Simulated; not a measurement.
# NbSeS monolayer: trends of the computed U

Wanted: U for Nb in NbSeS monolayer without fitting to experiment, with its cost and its spread between recipes.

Calculated with an electronic-structure code; functionals named at each step; plane waves, U on orthogonalised atomic orbitals unless named otherwise, collinear spin, no spin–orbit coupling.

Most raw output is cut from this account.

### 1. The structure

The cell holds 3 atoms: 1 Nb, 1 Se and 1 S. Its edges and angles: a = 3.436 Å, b = 3.436 Å, c = 18.229 Å, α = 90.0°, β = 90.0°, γ = 120.0°. It derives from NbSeS. one layer cut from the bulk crystal, unrelaxed, 15 A of vacuum. Vacuum lies along c.

Coordinates:

```cif
data_structure
_symmetry_space_group_name_H-M 'P 1'
_symmetry_Int_Tables_number 1
_cell_length_a 3.4362
_cell_length_b 3.4362
_cell_length_c 18.2288
_cell_angle_alpha 90.000
_cell_angle_beta 90.000
_cell_angle_gamma 120.000
_cell_volume 186.40
loop_
_atom_site_label
_atom_site_type_symbol
_atom_site_fract_x
_atom_site_fract_y
_atom_site_fract_z
_atom_site_occupancy
Nb1 Nb 0.00000 0.00000 0.50579 1
Se2 Se 0.33333 0.66667 0.41144 1
S3 S 0.33333 0.66667 0.58856 1
```

The cell comes from a database of computed structures, and need not be the one that the compound takes in experiment.

### 2. Choosing the state

The response depends on the magnetic state, so a state is chosen first, with a typed U.

2 starts were run under PBEsol with U = 1.47 eV on Nb d, ortho-atomic projectors; the lowest per atom is taken, and its run is shown. Energies are taken at zero occupation width.

input.yaml reads:

```yaml
crystal:
  lattice:
    - [3.436156854, 2.89e-07, 0.0]
    - [-1.718078677, 2.975798982, 0.0]
    - [0.0, 0.0, 18.228785]
  atoms:
    - { symbol: Nb, position: [0.0, 0.0, 0.505791], spin: 1.0 }
    - { symbol: Se, position: [0.333333333, 0.666666667, 0.411437] }
    - { symbol: S, position: [0.333333333, 0.666666667, 0.588563] }
magnetization:
  spin_polarized: true
kpoints:
  mp_grid: { grid: [9, 9, 1] }
hamiltonian:
  xc: pbesol
  hubbard:
    sites: [{ species: Nb, l: d, u_eff: 1.47 }]
    projectors: ortho-atomic
scf:
  occupations: { method: fermi_dirac, width: 0.05 }
output:
  eigenvalues: true
```

The run is started by

```bash
$ dft run input.yaml --threads 4 --pin off --max-ram 8192MiB --backend cpu --events-out ev --progress --plain --runs-dir out
```

It took 4.3 s on 4 threads of Arm Neoverse V1, shared host; peak memory 0.49 GiB; 16 s of CPU time.

```
                     start  atoms      final state  energy (meV an atom)
                parallel +      3    ferromagnetic                   0.0
compensated q=(0,1/2,0) +−      6  weakly magnetic                  11.4
```

Spin moment in the sphere by atom:

```
atom  spin moment in the sphere (μB)
 Nb1                           0.487
 Se2                          -0.024
  S3                           0.014
```

Spin density of the compensated q=(0,1/2,0) +− start:

Spin density in the cb plane at fractional x = 0.333, with atoms of Se and S within 0.2 Å of it.

Ten even steps from '0' (-0.072 e/Å³) to '9' (0.072 e/Å³), each cell a mean:
```
55555555555555555444556544444455555555555555
55555555555555555444555555444555555555555555
55555555555555555554455545555555555555555555
55555555555555555555555555565555555555555555
55555555555555555555544445555555555555555555
55555555555555555554432344555555555555555555
55555555555555555454420245555555555555555555
55555555555555555555432355555555555555555555
55555555555555555555443455555555555555555555
55555555555555555555444444555555555555555555
55555555555555444445554554444445555555555555
55555555555555444444444454434445555555555555
55555555555555544444555554444445555555555555
55555555555555554445567655444455555555555555
55555555555555555555579755545555555555555555
55555555555555555544567644444555555555555555
```
Columns run along c (18.2 Å), rows up along b (6.9 Å). Atoms in or near the plane, at fractional coordinates: Se at (0.41, 0.33), Se at (0.41, 0.83), S at (0.59, 0.33), S at (0.59, 0.83).

### 3. PBE, q-mesh 3×3×1

A mesh of wavevectors stands for a supercell in which the shifted site is farther from its images.

input.yaml reads:

```yaml
crystal:
  lattice:
    - [3.436156854, 2.89e-07, 0.0]
    - [-1.718078677, 2.975798982, 0.0]
    - [0.0, 0.0, 18.228785]
  atoms:
    - { symbol: Nb, position: [0.0, 0.0, 0.505791], spin: 0.5 }
    - { symbol: Se, position: [0.333333333, 0.666666667, 0.411437] }
    - { symbol: S, position: [0.333333333, 0.666666667, 0.588563] }
magnetization:
  spin_polarized: true
kpoints:
  mp_grid: { grid: [6, 6, 1] }
hamiltonian:
  xc: pbe
  hubbard:
    sites: [{ species: Nb, l: d, u_eff: linear-response }]
    projectors: ortho-atomic
    lr: { qmesh: [3, 3, 1] }
scf:
  occupations: { method: fermi_dirac, width: 0.05 }
output:
  eigenvalues: true
```

The job ended after 23 s (4 threads; peak memory 0.7 GiB).

The response of each shell:

```
site  electrons  χ₀ (1/eV)  χ (1/eV)  U (eV)
 Nb1      4.083     -1.200   -0.2659    2.92
```

For Nb1 the on-site elements alone give 1/χ₀ − 1/χ = 2.93 eV, the inverses of the full matrices 2.90 eV, and the program reports 2.92 eV, after an interpolation towards a dense mesh that it makes on unshifted meshes and on single cells of several shells. The state, moments and gap printed next belong to the closing SCF at this U.

This step gave:

```
magnetization  : 0.999 μB
final state    : ferromagnetic
largest moment : 0.666 μB
```

U on Nb is 2.92 eV.

### 4. PBE, q-mesh 3×3×1, from U = 1.5 eV

The response is now measured on a state that already has a U. Where the value that comes out equals the one put in, U is self-consistent.

input.yaml: that of step 3 with these lines changed.

```diff
@@ -16,3 +16,3 @@
   hubbard:
-    sites: [{ species: Nb, l: d, u_eff: linear-response }]
+    sites: [{ species: Nb, l: d, u_eff: linear-response, starting_u: 1.5 }]
     projectors: ortho-atomic
```

Elapsed: 21 s, on 4 threads; peak memory 0.7 GiB; 79 s of CPU time.

Site by site:

```
site  electrons  χ₀ (1/eV)  χ (1/eV)  U (eV)
 Nb1      4.032    -0.9085   -0.2521    2.86
```

For Nb1 the on-site elements alone give 1/χ₀ − 1/χ = 2.87 eV, the inverses of the full matrices 2.86 eV, and the program reports 2.86 eV. The state, moments and gap printed next belong to the closing SCF at this U.

This step gave:

```
magnetization  : 0.999 μB
final state    : ferromagnetic
largest moment : 0.662 μB
```

U on Nb is 2.86 eV here against 2.92 eV (-2 %) in the run that differs in the starting U alone (PBE, q-mesh 3×3×1), at 0.91 times its CPU time.

### 5. PBE, q-mesh 2×2×1, strain in the plane to area × 1.08

A change of volume alters both the overlap and the screening, so U need not stay put.

The cell differs from that of the last finished run.

input.yaml, the sections that differ from step 4:

```yaml
crystal:
  lattice:
    - [3.5709589523, 3.003e-07, 0.0]
    - [-1.785479736, 3.092541018, 0.0]
    - [0.0, 0.0, 18.228785]
  atoms:
    - { symbol: Nb, position: [0.0, 0.0, 0.505791], spin: 0.5 }
    - { symbol: Se, position: [0.333333333, 0.666666667, 0.411437] }
    - { symbol: S, position: [0.333333333, 0.666666667, 0.588563] }
hamiltonian:
  xc: pbe
  hubbard:
    sites: [{ species: Nb, l: d, u_eff: linear-response }]
    projectors: ortho-atomic
    lr: { qmesh: [2, 2, 1] }
# magnetization, kpoints, scf, output: as in step 4
```

It took 17 s on 4 threads; peak memory 0.65 GiB; 64 s of CPU time.

The response of each shell:

```
site  electrons  χ₀ (1/eV)  χ (1/eV)  U (eV)
 Nb1      3.987     -1.187   -0.2697    2.85
```

For Nb1 the on-site elements alone give 1/χ₀ − 1/χ = 2.86 eV, the inverses of the full matrices 2.82 eV, and the program reports 2.85 eV, after an interpolation towards a dense mesh that it makes on unshifted meshes and on single cells of several shells. The state, moments and gap printed next belong to the closing SCF at this U.

Numbers from this step:

* magnetization: 1 μB
* final state: ferromagnetic
* largest moment: 0.739 μB

U on Nb is 2.85 eV. No earlier run differs from this one in a single respect, so no shift is read off.

### 6. PBE, q-mesh 3×3×1, from U = 4.5 eV

input.yaml, the sections that differ from step 5:

```yaml
crystal:
  lattice:
    - [3.436156854, 2.89e-07, 0.0]
    - [-1.718078677, 2.975798982, 0.0]
    - [0.0, 0.0, 18.228785]
  atoms:
    - { symbol: Nb, position: [0.0, 0.0, 0.505791], spin: 0.5 }
    - { symbol: Se, position: [0.333333333, 0.666666667, 0.411437] }
    - { symbol: S, position: [0.333333333, 0.666666667, 0.588563] }
hamiltonian:
  xc: pbe
  hubbard:
    sites: [{ species: Nb, l: d, u_eff: linear-response, starting_u: 4.5 }]
    projectors: ortho-atomic
    lr: { qmesh: [3, 3, 1] }
# magnetization, kpoints, scf, output: as in step 5
```

The job ended after 20 s (4 threads; peak memory 0.7 GiB; 76 s of CPU time).

Site by site:

```
site  electrons  χ₀ (1/eV)  χ (1/eV)  U (eV)
 Nb1      3.954    -0.7879   -0.2408    2.88
```

For Nb1 the on-site elements alone give 1/χ₀ − 1/χ = 2.88 eV, the inverses of the full matrices 2.88 eV, and the program reports 2.88 eV. The state, moments and gap printed next belong to the closing SCF at this U.

Numbers from this step:

```yaml
magnetization: 0.999 μB
final_state: ferromagnetic
largest_moment: 0.663 μB
```

U on Nb is 2.88 eV here against 2.86 eV (+0.6 %) in the run that differs in the starting U alone (PBE, q-mesh 3×3×1, from U = 1.5 eV), at 0.96 times its CPU time.

### 7. r²SCAN, q-mesh 3×3×1

U mends what the functional lacks, so it depends on the functional.

input.yaml: that of step 6 with these lines changed.

```diff
@@ -14,5 +14,5 @@
 hamiltonian:
-  xc: pbe
+  xc: r2scan
   hubbard:
-    sites: [{ species: Nb, l: d, u_eff: linear-response, starting_u: 4.5 }]
+    sites: [{ species: Nb, l: d, u_eff: linear-response }]
     projectors: ortho-atomic
```

Elapsed: 0.02 s, on 4 threads; peak memory 0.031 GiB.

The input was rejected at the start.

The program's message: “Error: hamiltonian.hubbard.lr.qmesh with hamiltonian.xc: <meta-GGA that reads τ> with magnetization.spin_polarized: true — the response kernel under a τ-dependent (meta-GGA) functional is the unpolari …”

### 8. PBE, q-mesh 2×2×1, strain in the plane to area × 1.04

The cell differs from that of the last finished run.

input.yaml, the sections that differ from step 7:

```yaml
crystal:
  lattice:
    - [3.5042061701, 2.947e-07, 0.0]
    - [-1.75210334, 3.0347314155, 0.0]
    - [0.0, 0.0, 18.228785]
  atoms:
    - { symbol: Nb, position: [0.0, 0.0, 0.505791], spin: 0.5 }
    - { symbol: Se, position: [0.333333333, 0.666666667, 0.411437] }
    - { symbol: S, position: [0.333333333, 0.666666667, 0.588563] }
hamiltonian:
  xc: pbe
  hubbard:
    sites: [{ species: Nb, l: d, u_eff: linear-response }]
    projectors: ortho-atomic
    lr: { qmesh: [2, 2, 1] }
# magnetization, kpoints, scf, output: as in step 7
```

The job ended after 17 s (4 threads; peak memory 0.64 GiB).

Site by site:

```
site  electrons  χ₀ (1/eV)  χ (1/eV)  U (eV)
 Nb1      4.033     -1.129   -0.2675    2.84
```

For Nb1 the on-site elements alone give 1/χ₀ − 1/χ = 2.85 eV, the inverses of the full matrices 2.81 eV, and the program reports 2.84 eV, after an interpolation towards a dense mesh that it makes on unshifted meshes and on single cells of several shells. The state, moments and gap printed next belong to the closing SCF at this U.

This step gave:

* magnetization: 1 μB
* final state: ferromagnetic
* largest moment: 0.699 μB

U on Nb is 2.84 eV here against 2.85 eV (-0.4 %) in the run that differs in the volume alone (PBE, q-mesh 2×2×1, strain in the plane to area × 1.08), at 1.0 times its CPU time.

### 9. PBE, q-mesh 3×3×1, from U = 3 eV

input.yaml, the sections that differ from step 8:

```yaml
crystal:
  lattice:
    - [3.436156854, 2.89e-07, 0.0]
    - [-1.718078677, 2.975798982, 0.0]
    - [0.0, 0.0, 18.228785]
  atoms:
    - { symbol: Nb, position: [0.0, 0.0, 0.505791], spin: 0.5 }
    - { symbol: Se, position: [0.333333333, 0.666666667, 0.411437] }
    - { symbol: S, position: [0.333333333, 0.666666667, 0.588563] }
hamiltonian:
  xc: pbe
  hubbard:
    sites: [{ species: Nb, l: d, u_eff: linear-response, starting_u: 3.0 }]
    projectors: ortho-atomic
    lr: { qmesh: [3, 3, 1] }
# magnetization, kpoints, scf, output: as in step 8
```

It took 20 s on 4 threads; peak memory 0.7 GiB.

Site by site:

```
site  electrons  χ₀ (1/eV)  χ (1/eV)  U (eV)
 Nb1      3.990    -0.8269   -0.2446    2.87
```

For Nb1 the on-site elements alone give 1/χ₀ − 1/χ = 2.88 eV, the inverses of the full matrices 2.87 eV, and the program reports 2.87 eV. The state, moments and gap printed next belong to the closing SCF at this U.

This step gave:

```
magnetization  : 0.999 μB
final state    : ferromagnetic
largest moment : 0.663 μB
```

U on Nb is 2.87 eV here against 2.88 eV (-0.2 %) in the run that differs in the starting U alone (PBE, q-mesh 3×3×1, from U = 4.5 eV), at 1.00 times its CPU time.

### 10. PBE, q-mesh 3×3×1, 0.25 holes a magnetic atom

Added charge changes the screening, and the filling of the shell where it goes there.

input.yaml, the sections that differ from step 9:

```yaml
total_charge: 0.25
hamiltonian:
  xc: pbe
  hubbard:
    sites: [{ species: Nb, l: d, u_eff: linear-response }]
    projectors: ortho-atomic
    lr: { qmesh: [3, 3, 1] }
scf:
  occupations: { method: fermi_dirac, width: 0.1 }
# crystal, magnetization, kpoints, output: as in step 9
```

It took 24 s on 4 threads; peak memory 0.71 GiB.

Bare and screened response, and U:

```
site  electrons  χ₀ (1/eV)  χ (1/eV)  U (eV)
 Nb1      4.032     -1.210   -0.2680    2.90
```

For Nb1 the on-site elements alone give 1/χ₀ − 1/χ = 2.91 eV, the inverses of the full matrices 2.88 eV, and the program reports 2.90 eV, after an interpolation towards a dense mesh that it makes on unshifted meshes and on single cells of several shells. The state, moments and gap printed next belong to the closing SCF at this U.

Read from the output:

| Item | Value |
| --- | --- |
| magnetization | 0.753 μB |
| final state | ferromagnetic |
| largest moment | 0.535 μB |

U on Nb is 2.90 eV. No earlier run differs from this one in a single respect, so no shift is read off.

### 11. PBE, q-mesh 3×3×1, strain in the plane to area × 0.96

The cell differs from that of the last finished run.

input.yaml, the sections that differ from step 10:

```yaml
crystal:
  lattice:
    - [3.3667323874, 2.832e-07, 0.0]
    - [-1.6833664386, 2.9156756332, 0.0]
    - [0.0, 0.0, 18.228785]
  atoms:
    - { symbol: Nb, position: [0.0, 0.0, 0.505791], spin: 0.5 }
    - { symbol: Se, position: [0.333333333, 0.666666667, 0.411437] }
    - { symbol: S, position: [0.333333333, 0.666666667, 0.588563] }
scf:
  occupations: { method: fermi_dirac, width: 0.05 }
# magnetization, kpoints, hamiltonian, output: as in step 10
# total_charge: removed
```

The job ended after 22 s (4 threads; peak memory 0.69 GiB).

Site by site:

```
site  electrons  χ₀ (1/eV)  χ (1/eV)  U (eV)
 Nb1      4.138     -1.160   -0.2635    2.93
```

For Nb1 the on-site elements alone give 1/χ₀ − 1/χ = 2.93 eV, the inverses of the full matrices 2.90 eV, and the program reports 2.93 eV, after an interpolation towards a dense mesh that it makes on unshifted meshes and on single cells of several shells. The state, moments and gap printed next belong to the closing SCF at this U.

Numbers from this step:

```yaml
magnetization: 0.999 μB
final_state: ferromagnetic
largest_moment: 0.629 μB
```

U on Nb is 2.93 eV here against 2.92 eV (+0.2 %) in the run that differs in the volume alone (PBE, q-mesh 3×3×1), at 0.95 times its CPU time.

### 12. PBE, q-mesh 3×3×1, 0.25 electrons a magnetic atom

input.yaml, the sections that differ from step 11:

```yaml
crystal:
  lattice:
    - [3.436156854, 2.89e-07, 0.0]
    - [-1.718078677, 2.975798982, 0.0]
    - [0.0, 0.0, 18.228785]
  atoms:
    - { symbol: Nb, position: [0.0, 0.0, 0.505791], spin: 0.5 }
    - { symbol: Se, position: [0.333333333, 0.666666667, 0.411437] }
    - { symbol: S, position: [0.333333333, 0.666666667, 0.588563] }
total_charge: -0.25
scf:
  occupations: { method: fermi_dirac, width: 0.1 }
# magnetization, kpoints, hamiltonian, output: as in step 11
```

It took 24 s on 4 threads; peak memory 0.71 GiB.

Bare and screened response, and U:

```
site  electrons  χ₀ (1/eV)  χ (1/eV)  U (eV)
 Nb1      4.148     -1.313   -0.2657    2.99
```

For Nb1 the on-site elements alone give 1/χ₀ − 1/χ = 3.00 eV, the inverses of the full matrices 2.96 eV, and the program reports 2.99 eV, after an interpolation towards a dense mesh that it makes on unshifted meshes and on single cells of several shells. The state, moments and gap printed next belong to the closing SCF at this U.

Numbers from this step:

```
magnetization  : 0.748 μB
final state    : ferromagnetic
largest moment : 0.498 μB
```

U on Nb is 2.99 eV here against 2.90 eV (+3 %) in the run that differs in the filling alone (PBE, q-mesh 3×3×1, 0.25 holes a magnetic atom), at 0.99 times its CPU time. The responses were measured on unlike states (moments lost against chosen order), so the shift is not from that alone.

The run lost its typed moments on the way, so U belongs to another state than the closing one.

The run warns that the state on which the response was measured is in doubt.

### 13. PBE, q-mesh 3×3×1, strain in the plane to area × 0.92

The cell differs from that of the last finished run.

input.yaml, the sections that differ from step 12:

```yaml
crystal:
  lattice:
    - [3.2958458719, 2.772e-07, 0.0]
    - [-1.6479231757, 2.854286113, 0.0]
    - [0.0, 0.0, 18.228785]
  atoms:
    - { symbol: Nb, position: [0.0, 0.0, 0.505791], spin: 0.5 }
    - { symbol: Se, position: [0.333333333, 0.666666667, 0.411437] }
    - { symbol: S, position: [0.333333333, 0.666666667, 0.588563] }
scf:
  occupations: { method: fermi_dirac, width: 0.05 }
# magnetization, kpoints, hamiltonian, output: as in step 12
# total_charge: removed
```

It took 24 s on 4 threads; peak memory 0.68 GiB.

The response of each shell:

```
site  electrons  χ₀ (1/eV)  χ (1/eV)  U (eV)
 Nb1      4.201     -1.227   -0.2639    2.97
```

For Nb1 the on-site elements alone give 1/χ₀ − 1/χ = 2.97 eV, the inverses of the full matrices 2.93 eV, and the program reports 2.97 eV, after an interpolation towards a dense mesh that it makes on unshifted meshes and on single cells of several shells. The state, moments and gap printed next belong to the closing SCF at this U.

This step gave:

| Property | Result |
| --- | --- |
| magnetization | 0.998 μB |
| final state | ferromagnetic |
| largest moment | 0.593 μB |

U on Nb is 2.97 eV here against 2.93 eV (+1 %) in the run that differs in the volume alone (PBE, q-mesh 3×3×1, strain in the plane to area × 0.96), at 1.1 times its CPU time.

### 14. PBEsol, q-mesh 3×3×1

input.yaml: that of step 13 with these lines changed.

```diff
@@ -2,4 +2,4 @@
   lattice:
-    - [3.2958458719, 2.772e-07, 0.0]
-    - [-1.6479231757, 2.854286113, 0.0]
+    - [3.436156854, 2.89e-07, 0.0]
+    - [-1.718078677, 2.975798982, 0.0]
     - [0.0, 0.0, 18.228785]
@@ -14,3 +14,3 @@
 hamiltonian:
-  xc: pbe
+  xc: pbesol
   hubbard:
```

Wall time 23 s (4 threads); peak memory 0.71 GiB; 87 s of CPU time.

Bare and screened response, and U:

```
site  electrons  χ₀ (1/eV)  χ (1/eV)  U (eV)
 Nb1      4.095     -1.226   -0.2663    2.93
```

For Nb1 the on-site elements alone give 1/χ₀ − 1/χ = 2.94 eV, the inverses of the full matrices 2.91 eV, and the program reports 2.93 eV, after an interpolation towards a dense mesh that it makes on unshifted meshes and on single cells of several shells. The state, moments and gap printed next belong to the closing SCF at this U.

Numbers from this step:

```
magnetization  : 0.997 μB
final state    : ferromagnetic
largest moment : 0.649 μB
```

U on Nb is 2.93 eV here against 2.92 eV (+0.4 %) in the run that differs in the functional alone (PBE, q-mesh 3×3×1), at 1.0 times its CPU time.

(Part 1 of 2 ends here.)

[Logs and program files are shortened in this print: banners, set-up blocks, solver, clock and traceback lines can be left out without a mark of their own.]

[Logs are printed without paths, hosts, clocks, repeated set-up lines and the standing remarks that a program may print on its own settings, such as how far it seeks lower states.]

[Hosts, paths, dates, database ids (printed as entryN), source tags and the programs' standing remarks are cut or masked in the printed files.]

[Where a cell is said to come from a database of computed structures, the database is the Materials Project.]
